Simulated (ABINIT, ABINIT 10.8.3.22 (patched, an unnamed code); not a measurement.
# How the form of the self-energy moves the gap of BeTe (F-43m)

Aim: compare treatments of exchange, screening and correlation for the gap of BeTe (F-43m).

Method: LDA and many-body steps on it, plane waves, in ABINIT 10.8.3.22 (patched build).

The database entry behind the starting cell differs from later determinations by our own check (an axis about 1.5 % short against later determinations), so it need not match the best structure at ambient conditions.

### Step 1. The starting structure

It takes space group F-43m (No. 216, cubic). The conventional cell has a = 5.540 Å, b = 5.540 Å, c = 5.540 Å, α = 90.00°, β = 90.00°, γ = 90.00°. Nearest to Be lie 4 Te at 2.40 Å. Nearest to Te lie 4 Be at 2.40 Å. Farther neighbours and most contacts between anions are not listed.

As a file:

```cif
data_structure
_symmetry_space_group_name_H-M 'F-43m'
_symmetry_Int_Tables_number 216
_cell_length_a 5.5400
_cell_length_b 5.5400
_cell_length_c 5.5400
_cell_angle_alpha 90.000
_cell_angle_beta 90.000
_cell_angle_gamma 90.000
_cell_volume 170.03
loop_
_atom_site_label
_atom_site_type_symbol
_atom_site_symmetry_multiplicity
_atom_site_Wyckoff_symbol
_atom_site_fract_x
_atom_site_fract_y
_atom_site_fract_z
_atom_site_occupancy
Be1 Be 4 a 0.00000 0.00000 0.00000 1
Te1 Te 4 d 0.25000 0.25000 0.75000 1
```

The cell and positions come from the Crystallography Open Database and are kept as given unless a step says otherwise. Spin-orbit coupling is left out unless a step names it.

### Step 2. Empty states on the mesh, 4×4×4 mesh, 85 bands

This step: ABINIT 10.8.3.22 (patched build); DFT, LDA, plane waves, norm-conserving pseudopotentials.

The sums over transitions need many empty states on a uniform mesh; this step solves for them.

Contents of run.abi:

```
acell 3*1.0 Angstrom
rprim 
  -0.000000000000 2.770000000000 2.770000000000
  2.770000000000 -0.000000000000 2.770000000000
  2.770000000000 2.770000000000 -0.000000000000
ntypat 2
znucl 4 52
natom 2
typat 1 2
xred 
  0.000000000000 0.000000000000 0.000000000000
  0.250000000000 0.250000000000 0.250000000000
pp_dirpath "pseudos"
pseudos "Be.upf, Te.upf"
ecut 38
ngkpt 4 4 4
nshiftk 1
shiftk 0 0 0
kptopt 1
chksymbreak 0
iscf -2
irdden 1
istwfk *1
nband 85
nbdbuf 6
tolwfr 1e-09
nstep 60
prtvol 0
indata_prefix "in"
outdata_prefix "out"
tmpdata_prefix "tmp"
```

Run with:

```bash
$ abinit run.abi > log
```

Numbers of over 12 decimals in the logs are rounded to 6 here.

The log of the run:

```text
.Version 10.8.3.22 of ABINIT. v10.8.2 released Aug 2026.

 Symmetries : space group F-4 3 m (#216); Bravais cF (face-center cubic)
[... echo of the input left out ...]
== DATASET  1 ==================================================================
-   mpi_nproc: 1, omp_nthreads: -1 (-1 if OMP is not activated)

--- !DatasetInfo
iteration_state: {dtset: 1, }
dimensions: {natom: 2, nkpt: 8, mband: 85, nsppol: 1, nspinor: 1, nspden: 1, mpw: 3250, }
cutoff_energies: {ecut:  38.0, pawecutdg:  -1.0, }
[...]
2.26744    2.58686    2.58686    2.58686    2.67384    2.67384    2.68820    2.68820
   2.68820    2.71728    2.82200    2.82200    2.82200    2.97222    3.00948    3.00948
   3.00948    3.05354    3.05354    3.06437    3.17384
 prteigrs : prtvol=0 or 1, do not print more k-points.

== END DATASET(S) ==============================================================
================================================================================

 -outvars: echo values of variables after computation  --------
            nband          85
             nkpt           8
          spgroup         216
 [... the other variables as echoed above ...]

 Calculation completed.
```

The job ended after 72 s (1 MPI rank of Intel Xeon Platinum 8259CL at 2.50GHz (Skylake/Cascade Lake), shared host; peak memory 0.1 GiB).

This step gave:

* gap: 1.775 eV
* k of the valence top: 0, 0, 0
* k of the conduction bottom: 0.5, 0.5, 0
* least direct gap: 3.600 eV
* k points computed: 8
* lowest point of the top converged band, above the valence top: 70.0731 eV

On this mesh the gap is 1.775 eV.

The density comes from a self-consistent run that is not shown.

### Step 3. Screening, 4×4×4 mesh, 38 bands, screening to 114.3 eV

The RPA dielectric matrix is built and inverted for each q.

This step: RPA screening on LDA, plane waves, norm-conserving pseudopotentials.

Edit run.abi of step 2 so:

```diff
@@ -20,10 +20,11 @@
 chksymbreak 0
-iscf -2
-irdden 1
 istwfk *1
-nband 85
-nbdbuf 6
-tolwfr 1e-09
-nstep 60
-prtvol 0
+occopt 1
+irdwfk 1
+optdriver 3
+nband 38
+ecuteps 4.2
+inclvkb 2
+awtr 1
+symchi 1
 indata_prefix "in"
```

Run with:

```bash
$ abinit run.abi > log
```

The log of the run:

```text
.Version 10.8.3.22 of ABINIT. v10.8.2 released Aug 2026.

 Symmetries : space group F-4 3 m (#216); Bravais cF (face-center cubic)
[... echo of the input left out ...]
== DATASET  1 ==================================================================
-   mpi_nproc: 1, omp_nthreads: -1 (-1 if OMP is not activated)

--- !DatasetInfo
iteration_state: {dtset: 1, }
dimensions: {natom: 2, nkpt: 8, mband: 38, nsppol: 1, nspinor: 1, nspden: 1, mpw: 3250, }
cutoff_energies: {ecut:  38.0, pawecutdg:  -1.0, }
electrons: {nelect:   2.00000000E+01, charge:   0.00000000E+00, occopt:   1.00000000E+00, tsmear:   1.00000000E-02, }

 SCREENING: Calculation of the susceptibility and dielectric matrices

 Based on a program developped by R.W. Godby, V. Olevano, G. Onida, and L. Reining.
 Incorporated in ABINIT by V. Olevano, G.-M. Rignanese, and M. Torrent.
.Using double precision arithmetic ; gwpc =  8

[... cell and pseudopotentials left out ...]
--------------------------------------------------------------------------------

 ==== K-mesh for the wavefunctions ====
 Number of points in the irreducible wedge :     8
[... list of points left out ...]
 Together with 24 symmetry operations and time-reversal symmetry
 yields    64 points in the full Brillouin Zone.

 ==== Q-mesh for the screening function ====
 Number of points in the irreducible wedge :     8
[... list of points left out ...]
 Together with 24 symmetry operations and time-reversal symmetry
 yields    64 points in the full Brillouin Zone.

 setmesh: FFT mesh size selected  =    27x   27x   27
          total number of points  =        19683

 vcoul_init : cutoff-mode = AUXILIARY_FUNCTION
 q-points for optical limit:   1
     1)      0.000010    0.000020    0.000030

- screening: taking advantage of time-reversal symmetry
- Maximum band index for partially occupied states nbvw = 10
- Remaining bands to be divided among processors   nbcw = 28
- Number of bands treated by each node ~28

 Number of electrons calculated from density =   20.0000; Expected =   20.0000
 average of density, n =  0.069721
 r_s =    1.5072
 omega_plasma =   25.4705 [eV]

 calculating chi0 at frequencies [eV] :
  1    0.000000E+00    0.000000E+00
  2    0.000000E+00    2.547051E+01

--------------------------------------------------------------------------------
  q-point number  1        q = ( 0.000000, 0.000000, 0.000000) [r.l.u.]
--------------------------------------------------------------------------------
[... chi0 elements left out ...]
 For q-point:  0.000010 0.000020 0.000030
  dielectric constant =   9.2587
  dielectric constant without local fields =  10.5380

  Average fulfillment of the sum rule on Im[epsilon] for q-point    1 :     43.36  [%]
[... wings left out ...]
  q-point number  2        q = ( 0.250000, 0.000000, 0.000000) [r.l.u.]
--------------------------------------------------------------------------------
[... chi0 elements left out ...]
  Average fulfillment of the sum rule on Im[epsilon] for q-point    2 :     60.95  [%]

 [... 6 further q-points ...]
```

The job ended after 20 s (1 MPI rank; peak memory 0.19 GiB).

Numbers from this step:

* ε∞ with local fields, on this mesh, along the program's q direction: 9.259
* the same without local fields: 10.54
* plasma frequency: 25.47 eV
* plane waves in the screening matrix: 113

Local fields lower ε∞ by 12 %. On a Γ-centred mesh this coarse the value itself is usually too large, while a short band sum pulls it down.

### Step 4. G0W0, Godby-Needs plasmon pole

The self-energy is evaluated for the states that the input lists, and the levels follow from it, in one-shot runs by the linearised quasiparticle equation.

This step: G0W0 on LDA, plane waves, norm-conserving pseudopotentials.

Edit run.abi of step 3 so:

```diff
@@ -23,8 +23,17 @@
 irdwfk 1
-optdriver 3
+optdriver 4
 nband 38
+gwcalctyp 0
+ecutsigx 38
+symsigma 1
+nkptgw 2
+kptgw 
+  0.0000000000 0.0000000000 0.0000000000
+  0.5000000000 0.5000000000 0.0000000000
+bdgw 
+  8 13
+  9 12
 ecuteps 4.2
-inclvkb 2
-awtr 1
-symchi 1
+irdscr 1
+ppmodel 1
 indata_prefix "in"
```

Run with:

```bash
$ abinit run.abi > log
```

The log of the run:

```text
.Version 10.8.3.22 of ABINIT. v10.8.2 released Aug 2026.

 Symmetries : space group F-4 3 m (#216); Bravais cF (face-center cubic)
[... echo of the input left out ...]
== DATASET  1 ==================================================================
-   mpi_nproc: 1, omp_nthreads: -1 (-1 if OMP is not activated)

--- !DatasetInfo
iteration_state: {dtset: 1, }
dimensions: {natom: 2, nkpt: 8, mband: 38, nsppol: 1, nspinor: 1, nspden: 1, mpw: 3250, }
cutoff_energies: {ecut:  38.0, pawecutdg:  -1.0, }
electrons: {nelect:   2.00000000E+01, charge:   0.00000000E+00, occopt:   1.00000000E+00, tsmear:   1.00000000E-02, }

 SIGMA: Calculation of the GW corrections

 Based on a program developped by R.W. Godby, V. Olevano, G. Onida, and L. Reining.
 Incorporated in ABINIT by V. Olevano, G.-M. Rignanese, and M. Torrent.
.Using double precision arithmetic ; gwpc =  8

[... cell and pseudopotentials left out ...]
--------------------------------------------------------------------------------

 ==== K-mesh for the wavefunctions ====
 Number of points in the irreducible wedge :     8
[... list of points left out ...]
 Together with 24 symmetry operations and time-reversal symmetry
 yields    64 points in the full Brillouin Zone.

 ==== Q-mesh for screening function ====
 Number of points in the irreducible wedge :     8
[... list of points left out ...]
 Together with 24 symmetry operations and time-reversal symmetry
 yields    64 points in the full Brillouin Zone.

 vcoul_init : cutoff-mode = AUXILIARY_FUNCTION
 q-points for optical limit:   1
     1)      0.000010    0.000020    0.000030
 setmesh: FFT mesh size selected  =    45x   45x   45
          total number of points  =        91125

 Number of electrons calculated from density =   20.0000; Expected =   20.0000
 average of density, n =  0.069721
 r_s =    1.5072
 omega_plasma =   25.4705 [eV]

 === KS Band Gaps ===
  >>>> For spin  1
   Minimum direct gap =   3.6005 [eV], located at k-point      :   0.0000  0.0000  0.0000
   Fundamental gap    =   1.7748 [eV], Top of valence bands at :   0.0000  0.0000  0.0000
                                       Bottom of conduction at :   0.5000  0.5000  0.0000
 SIGMA fundamental parameters:
 PLASMON POLE MODEL  1
 number of plane-waves for SigmaX                 3143
 number of plane-waves for SigmaC and W            113
 number of plane-waves for wavefunctions          3143
 number of bands                                    38
 number of independent spin polarizations            1
 number of spinorial components                      1
 number of k-points in IBZ                           8
 number of q-points in IBZ                           8
 number of symmetry operations                      24
 number of k-points in BZ                           64
 number of q-points in BZ                           64
 number of frequencies for dSigma/dE                 9
 frequency step for dSigma/dE [eV]                0.25
 number of omega for Sigma on real axis              0
 max omega for Sigma on real axis  [eV]           0.00
 zcut for avoiding poles [eV]                     0.10

 EPSILON^-1 parameters (SCR file):
 dimension of the eps^-1 matrix on file            113
 dimension of the eps^-1 matrix used               113
 number of plane-waves for wavefunctions          3143
 number of bands                                    38
 number of q-points in IBZ                           8
 number of frequencies                               2
 number of real frequencies                          1
 number of imag frequencies                          1

 matrix elements of self-energy operator (all in [eV])

 Perturbative Calculation

--- !SelfEnergy_ee
iteration_state: {dtset: 1, }
kpoint     : [   0.000,    0.000,    0.000, ]
spin       : 1
KS_gap     :    3.600
QP_gap     :    5.169
Delta_QP_KS:    1.569
data: !SigmaeeData |
     Band     E0 <VxcDFT>   SigX SigC(E0)      Z dSigC/dE  Sig(E)    E-E0       E
        8   4.477 -12.924 -15.485   1.835   0.808  -0.238 -13.510  -0.586   3.891
        9   4.477 -12.924 -15.485   1.835   0.808  -0.238 -13.510  -0.586   3.891
       10   4.477 -12.924 -15.485   1.835   0.808  -0.238 -13.510  -0.586   3.891
       11   8.077 -10.658  -5.759  -3.679   0.805  -0.242  -9.676   0.983   9.060
       12   8.077 -10.658  -5.759  -3.679   0.805  -0.242  -9.676   0.983   9.060
       13   8.077 -10.658  -5.759  -3.679   0.805  -0.242  -9.676   0.983   9.060

--- !SelfEnergy_ee
iteration_state: {dtset: 1, }
kpoint     : [   0.500,    0.500,    0.000, ]
spin       : 1
KS_gap     :    4.592
QP_gap     :    5.953
Delta_QP_KS:    1.362
data: !SigmaeeData |
     Band     E0 <VxcDFT>   SigX SigC(E0)      Z dSigC/dE  Sig(E)    E-E0       E
        9   1.660 -11.681 -14.969   2.426   0.791  -0.265 -12.363  -0.682   0.979
       10   1.660 -11.681 -14.969   2.426   0.791  -0.265 -12.363  -0.682   0.979
       11   6.252  -9.265  -4.980  -3.454   0.818  -0.222  -8.585   0.680   6.932
       12   7.107  -9.984  -5.491  -3.497   0.812  -0.231  -9.175   0.809   7.916

== END DATASET(S) ==============================================================
================================================================================

 -outvars: echo values of variables after computation  --------
           etotal      0.0000000000E+00
            nband          38
             nkpt           8
          spgroup         216
 [... the other variables as echoed above ...]

 Calculation completed.
```

The job ended after 7.9 s (1 MPI rank; peak memory 0.24 GiB).

This step gave:

| Quantity | Value |
| --- | --- |
| G0W0 gap on the points computed | 3.041 eV |
| starting gap on the mesh | 1.775 eV |
| k of the valence top | 0, 0, 0 |
| k of the conduction bottom | 0.5, 0.5, 0 |
| Z at the valence top | 0.808 |
| Z at the conduction bottom | 0.818 |
| least direct G0W0 gap on the computed points | 5.169 eV |

The gap on the mesh goes from 1.77 eV to 3.04 eV, a correction of +1.27 eV.

### Step 5. G0W0, Hybertsen-Louie plasmon pole

Edit run.abi of step 4 so:

```diff
@@ -37,3 +37,3 @@
 irdscr 1
-ppmodel 1
+ppmodel 2
 indata_prefix "in"
```

Run with:

```bash
$ abinit run.abi > log
```

The log of the run:

```text
.Version 10.8.3.22 of ABINIT. v10.8.2 released Aug 2026.

 Symmetries : space group F-4 3 m (#216); Bravais cF (face-center cubic)
[... echo of the input left out ...]
== DATASET  1 ==================================================================
-   mpi_nproc: 1, omp_nthreads: -1 (-1 if OMP is not activated)

--- !DatasetInfo
iteration_state: {dtset: 1, }
dimensions: {natom: 2, nkpt: 8, mband: 38, nsppol: 1, nspinor: 1, nspden: 1, mpw: 3250, }
cutoff_energies: {ecut:  38.0, pawecutdg:  -1.0, }
electrons: {nelect:   2.00000000E+01, charge:   0.00000000E+00, occopt:   1.00000000E+00, tsmear:   1.00000000E-02, }

 SIGMA: Calculation of the GW corrections

 Based on a program developped by R.W. Godby, V. Olevano, G. Onida, and L. Reining.
 Incorporated in ABINIT by V. Olevano, G.-M. Rignanese, and M. Torrent.
.Using double precision arithmetic ; gwpc =  8

[... cell and pseudopotentials left out ...]
--------------------------------------------------------------------------------

 ==== K-mesh for the wavefunctions ====
 Number of points in the irreducible wedge :     8
[... list of points left out ...]
 Together with 24 symmetry operations and time-reversal symmetry
 yields    64 points in the full Brillouin Zone.

 ==== Q-mesh for screening function ====
 Number of points in the irreducible wedge :     8
[... list of points left out ...]
 Together with 24 symmetry operations and time-reversal symmetry
 yields    64 points in the full Brillouin Zone.

 vcoul_init : cutoff-mode = AUXILIARY_FUNCTION
 q-points for optical limit:   1
     1)      0.000010    0.000020    0.000030
 setmesh: FFT mesh size selected  =    45x   45x   45
          total number of points  =        91125

 Number of electrons calculated from density =   20.0000; Expected =   20.0000
[...]
number of omega for Sigma on real axis              0
 max omega for Sigma on real axis  [eV]           0.00
 zcut for avoiding poles [eV]                     0.10

 EPSILON^-1 parameters (SCR file):
 dimension of the eps^-1 matrix on file            113
 dimension of the eps^-1 matrix used               113
 number of plane-waves for wavefunctions          3143
 number of bands                                    38
 number of q-points in IBZ                           8
 number of frequencies                               2
 number of real frequencies                          1
 number of imag frequencies                          1

 matrix elements of self-energy operator (all in [eV])

 Perturbative Calculation

--- !SelfEnergy_ee
iteration_state: {dtset: 1, }
kpoint     : [   0.000,    0.000,    0.000, ]
spin       : 1
KS_gap     :    3.600
QP_gap     :    5.179
Delta_QP_KS:    1.578
data: !SigmaeeData |
     Band     E0 <VxcDFT>   SigX SigC(E0)      Z dSigC/dE  Sig(E)    E-E0       E
        8   4.477 -12.924 -15.485   1.712   0.859  -0.165 -13.653  -0.729   3.748
        9   4.477 -12.924 -15.485   1.712   0.859  -0.165 -13.653  -0.729   3.748
       10   4.477 -12.924 -15.485   1.712   0.859  -0.165 -13.653  -0.729   3.748
[...]
--- !SelfEnergy_ee
iteration_state: {dtset: 1, }
kpoint     : [   0.500,    0.500,    0.000, ]
spin       : 1
KS_gap     :    4.592
QP_gap     :    6.023
Delta_QP_KS:    1.432
data: !SigmaeeData |
     Band     E0 <VxcDFT>   SigX SigC(E0)      Z dSigC/dE  Sig(E)    E-E0       E
[...]
11   6.252  -9.265  -4.980  -3.736   0.864  -0.158  -8.791   0.475   6.726
       12   7.107  -9.984  -5.491  -3.767   0.860  -0.162  -9.360   0.625   7.731

== END DATASET(S) ==============================================================
================================================================================

 -outvars: echo values of variables after computation  --------
           etotal      0.0000000000E+00
            nband          38
             nkpt           8
          spgroup         216
 [... the other variables as echoed above ...]

 Calculation completed.
```

Elapsed: 8.4 s, on 1 MPI rank; peak memory 0.24 GiB.

This step gave:

| Item | Value |
| --- | --- |
| G0W0 gap on the points computed | 2.978 eV |
| starting gap on the mesh | 1.775 eV |
| k of the valence top | 0, 0, 0 |
| k of the conduction bottom | 0.5, 0.5, 0 |
| Z at the valence top | 0.859 |
| Z at the conduction bottom | 0.864 |
| least direct G0W0 gap on the computed points | 5.179 eV |

Against G0W0 in ABINIT (4×4×4 mesh, 38 bands, screening to 114.3 eV, Godby-Needs plasmon pole), the gap moves by −0.063 eV.

### Step 6. G0W0, Engel-Farid plasmon pole

Edit run.abi of step 5 so:

```diff
@@ -37,3 +37,3 @@
 irdscr 1
-ppmodel 2
+ppmodel 4
 indata_prefix "in"
```

Run with:

```bash
$ abinit run.abi > log
```

The log of the run:

```text
.Version 10.8.3.22 of ABINIT. v10.8.2 released Aug 2026.

 Symmetries : space group F-4 3 m (#216); Bravais cF (face-center cubic)
[... echo of the input left out ...]
== DATASET  1 ==================================================================
-   mpi_nproc: 1, omp_nthreads: -1 (-1 if OMP is not activated)

--- !DatasetInfo
iteration_state: {dtset: 1, }
dimensions: {natom: 2, nkpt: 8, mband: 38, nsppol: 1, nspinor: 1, nspden: 1, mpw: 3250, }
cutoff_energies: {ecut:  38.0, pawecutdg:  -1.0, }
[...]
Band     E0 <VxcDFT>   SigX SigC(E0)      Z dSigC/dE  Sig(E)    E-E0       E
[...]
11   6.252  -9.265  -4.980  -3.566   0.830  -0.205  -8.668   0.597   6.849
       12   7.107  -9.984  -5.491  -3.599   0.825  -0.213  -9.247   0.738   7.844

== END DATASET(S) ==============================================================
================================================================================

 -outvars: echo values of variables after computation  --------
           etotal      0.0000000000E+00
            nband          38
             nkpt           8
          spgroup         216
 [... the other variables as echoed above ...]

 Calculation completed.
```

Elapsed: 6 s, on 1 MPI rank; peak memory 0.24 GiB.

Numbers from this step:

```
G0W0 gap on the points computed              : 3.051 eV
starting gap on the mesh                     : 1.775 eV
k of the valence top                         : 0, 0, 0
k of the conduction bottom                   : 0.5, 0.5, 0
least direct G0W0 gap on the computed points : 5.212 eV
```

Against G0W0 in ABINIT (4×4×4 mesh, 38 bands, screening to 114.3 eV, Godby-Needs plasmon pole), the gap moves by +0.010 eV.

[end of part 1 of 2]

[Paths, hosts, dates, memory and timing lines, banners, echoed tables and standing remarks are left out of the program output.]

[Logs are printed without paths, hosts, clocks, repeated set-up lines and the standing remarks that a program may print on its own settings, such as how far it seeks lower states.]

[Runs of the session that timed out or met a known fault of the program may be left out.]

[Hosts, paths, dates, database ids (printed as entryN), source tags and the programs' standing remarks are cut or masked in the printed files.]

[G0W0 gaps are taken among the corrected bands and points alone; a level outside them can change the order at an edge.]

[Where the unnamed code stands beside ABINIT at settings called matched, ABINIT's density can come from a denser mesh and the files from another edition; pairs whose starting gaps differed by over 0.03 eV were left out, so agreement reads better than it is.]
